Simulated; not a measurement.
# AlAu (Pm-3m): phonons up a ladder of methods, part 3 of 3

Aim: how much do the phonons of AlAu (Pm-3m) hang on the functional and the potentials, and what does each cost?

DFT PBEsol, scalar-relativistic, plane waves, PAW (the session's first sound run).

So far, highest frequency on the path or at a solved wavevector (cm⁻¹): step 4 (phonons at this level, cutoff 420 eV, level PBEsol, PAW) 280.

**8. Phonons at this level, cutoff 1034.03 eV, level BLYP, NC**

Level of this step: DFT BLYP, scalar-relativistic, plane waves, norm-conserving pseudopotentials.

Phonons at this level's own cell.

The input, input.yaml:

```yaml
crystal:
  lattice:
    - [3.3053238267, 0.0, 0.0]
    - [0.0, 3.3053238267, 0.0]
    - [0.0, 0.0, 3.3053238267]
  atoms:
    - { symbol: Al, position: [0.0, 0.0, 0.0] }
    - { symbol: Au, position: [0.5, 0.5, 0.5] }
kpoints:
  mp_grid: { grid: [12, 12, 12] }
hamiltonian:
  xc: blyp
  pseudopotentials: { kind: nc }
scf:
  occupations: { method: methfessel_paxton, width: 0.15 }
output:
  eigenvalues: true
phonons:
  method: dfpt
  qmesh: [2, 2, 2]
  temperatures: { t_max: 1000, t_step: 50 }
  qpath:
    path:
      - [[0.0, 0.0, 0.0], [0.0, 0.5, 0.0], [0.5, 0.5, 0.0], [0.0, 0.0, 0.0], [0.5, 0.5, 0.5], [0.0, 0.5, 0.0]]
      - [[0.5, 0.5, 0.5], [0.5, 0.5, 0.0]]
    npoints: 10
```

On the command line:

```console
$ dft run input.yaml --threads 4 --pin off --max-ram 7168MiB --backend cpu --events-out ev --progress --plain --runs-dir out
```

Numbers of over 12 decimals in the logs are rounded to 6 here.

Log:

```text
[...]
Crystal: 2 atoms, lattice volume = 36.111 Å³
Basis set: ecut = 1034.032677 eV, 2777 PW (Γ), exchange–correlation on 72×72×72 points (8 copies of the dense FFT grid, shifted against one another)
Bands: 15, of which v1, the nominal top of the filled ones, is band 11 counted from 1 (10 counted from 0)
Symmetry: 48 space group operations
k-points: 84 of 1728
[...]
k-point 83: bands = [... 7 lower, 10.6020, 10.6020, 13.4346, 15.5742, 15.5742, 15.5742, 15.9425, 17.7257]
[...]
ASR residual: 6.073e-4 → 0.000e0 eV/Å²; symmetrization residual: 1.121e-5 eV/Å²
  ASR residual per site (eV/Å²): 7.24e-6 6.07e-4
  Γ frequencies (cm⁻¹): 0.00 0.00 0.00 60.84 60.84 60.84
--- Phonons (arbitrary-q DFPT): 4 irreducible q on the 2×2×2 mesh ---
[...]
interpolated dispersion: 62 rows × 6 modes
[...]
[key lines of the parts left out:]
SCF converged after 8 iterations
Free energy (F): -4188.983262 eV
Fermi energy:    14.196592 eV
```

Elapsed: 1.8 min, on 4 threads of Arm Neoverse V1, shared host; peak memory 1.5 GiB; 7.1 min of CPU time.

The highest optical mode at the zone centre (no LO-TO term) is 60.8 cm⁻¹, -98.3 cm⁻¹ against the base run, at a volume +12.8 % from the base. Acoustic zeros apart, the lowest mode solved is imaginary, 60.3i cm⁻¹, so the energy falls along it.

**9. Comparing the runs**

Times are for 4 threads of Arm Neoverse V1, shared host. The series side by side:

```
no.        level  highest optical mode at the zone centre (no LO-TO term) (cm⁻¹)  volume per atom (Å³)     time  memory (GiB)
  1  PBEsol, PAW                                                           159.1                 16.00     41 s          0.69
  2     LDA, PAW                                                           158.8                 15.62     39 s          0.68
  3     BLYP, NC                                                           60.84                 18.06  1.8 min           1.5
```

The runs together. The phonon density of states by wavenumber; read off at these points; values in 1/cm⁻¹/cell:

```
wavenumber (cm⁻¹)  PBEsol, PAW  LDA, PAW  BLYP, NC
              -42      0.00307   0.00782    0.0253
              -28       0.0325    0.0325    0.0293
              -12       0.0137    0.0140    0.0494
                2       0.0121    0.0121    0.0231
               18       0.0418    0.0423    0.0293
               28       0.0617    0.0607    0.0310
               32       0.0476    0.0367    0.0233
               42       0.0380    0.0335    0.0141
               52       0.0272    0.0256   0.00613
               68      0.00911   0.00887   0.00866
               82      0.00139   0.00189    0.0290
               98            0         0    0.0210
              112            0         0    0.0213
              128            0         0    0.0223
              142            0         0    0.0306
              158       1.6e-4    2.2e-4    0.0349
              172       0.0389    0.0327    0.0164
              178       0.0504    0.0464    0.0135
              188       0.0338    0.0330   0.00941
              208       0.0283    0.0276   0.00416
              218       0.0407    0.0331    8.6e-4
              222       0.0380    0.0368         -
              238       0.0338    0.0342         -
              252       0.0132    0.0161         -
              268      0.00615   0.00794         -
              282            0   0.00234         -
```

The runs together, line Al. Table of partial phonon density of states, Al by wavenumber; read off at these points; values in 1/cm⁻¹/cell:

```
wavenumber (cm⁻¹)  PBEsol, PAW  LDA, PAW  BLYP, NC
            -50.0       7.3e-6    4.0e-5    9.0e-5
            -40.0       7.5e-4   0.00108    8.7e-4
            -30.0      0.00179   0.00192    9.4e-4
            -20.0      0.00157   0.00127   0.00241
            -10.0       4.6e-4    7.6e-4   0.00402
              0.0       1.9e-4    1.1e-4    8.8e-4
             10.0      0.00110    9.1e-4   0.00298
             20.0      0.00288   0.00296   0.00334
             30.0      0.00229   0.00195   0.00282
             40.0      0.00161   0.00159   0.00150
             50.0       9.8e-4    9.7e-4    4.6e-4
             60.0       7.5e-4    7.2e-4   0.00204
             70.0       3.2e-4    3.1e-4    0.0121
             80.0       5.9e-5    6.7e-5    0.0298
             90.0            0         0    0.0180
            100.0            0         0    0.0232
            110.0            0         0    0.0117
            120.0            0         0    0.0279
            130.0            0         0    0.0179
            140.0            0         0    0.0246
            150.0            0    1.7e-6    0.0336
            151.7            0    7.4e-6    0.0336
            160.0      0.00223   0.00223    0.0296
            170.0       0.0252    0.0219    0.0178
            180.0       0.0459    0.0427    0.0109
            182.7       0.0465    0.0434    0.0105
            190.0       0.0258    0.0266   0.00873
            198.1       0.0366    0.0276   0.00606
            200.0       0.0366    0.0329   0.00519
            210.0       0.0294    0.0195   0.00400
            220.0       0.0385    0.0340    4.6e-4
            222.4       0.0357    0.0368    7.2e-5
            230.0       0.0327    0.0300         0
            240.0       0.0275    0.0316         -
            250.0       0.0141    0.0169         -
            260.0      0.00927    0.0115         -
            270.0      0.00555   0.00656         -
            280.0      0.00105   0.00352         -
            290.0            0    1.5e-4         -
```

**10. The ladder**

All rungs together, with their cost.

Cost is the CPU time of the rung's last relaxation and its phonon run. Ladder, by row:

```
      level  volume (Å³/atom)  gap on mesh (eV)  highest optical mode at Γ (cm⁻¹)  lowest solved mode, acoustic zeros apart (cm⁻¹)  highest frequency (cm⁻¹)  zero-point energy (eV/cell)  mean ε∞  core-minutes
PBEsol, PAW                16                 0                             159.1                                            -44.5                     280.1                            –        –           2.7
   LDA, PAW             15.62                 0                             158.8                                            -46.5                     286.1                            –        –           2.7
   BLYP, NC             18.06                 0                              60.8                                            -60.3                       219                            –        –           8.6
```

**11. Results**

```
highest optical mode at the zone centre (no LO-TO term), PBEsol, PAW : 159 cm⁻¹
highest optical mode at the zone centre (no LO-TO term), LDA, PAW    : 159 cm⁻¹
highest optical mode at the zone centre (no LO-TO term), BLYP, NC    : 60.8 cm⁻¹
```

Across the rungs the highest optical mode at the zone centre (no LO-TO term) spans 61 cm⁻¹ (BLYP, NC) to 159 cm⁻¹ (PBEsol, PAW), a spread of 61.8 % of the base value, while the cell spans 15.62 (LDA, PAW) to 18.06 Å³/atom (BLYP, NC). The structure has imaginary modes at every level. The phonon runs cost from 2.4 min (LDA, PAW) to 7.1 min (BLYP, NC) of CPU time. With no gap, or one that is small against the smearing, the frequencies hang on the k mesh and the smearing, most of all near Kohn anomalies. Spin-orbit coupling is left out, which can matter for the heavy elements here. These are harmonic frequencies at zero temperature: anharmonic shifts, linewidths and thermal expansion are left out.

[Logs are printed without paths, hosts, clocks, repeated set-up lines and the standing remarks that a program may print on its own settings, such as how far it seeks lower states.]

[Hosts, paths, dates, database ids (printed as entryN), source tags and the programs' standing remarks are cut or masked in the printed files.]
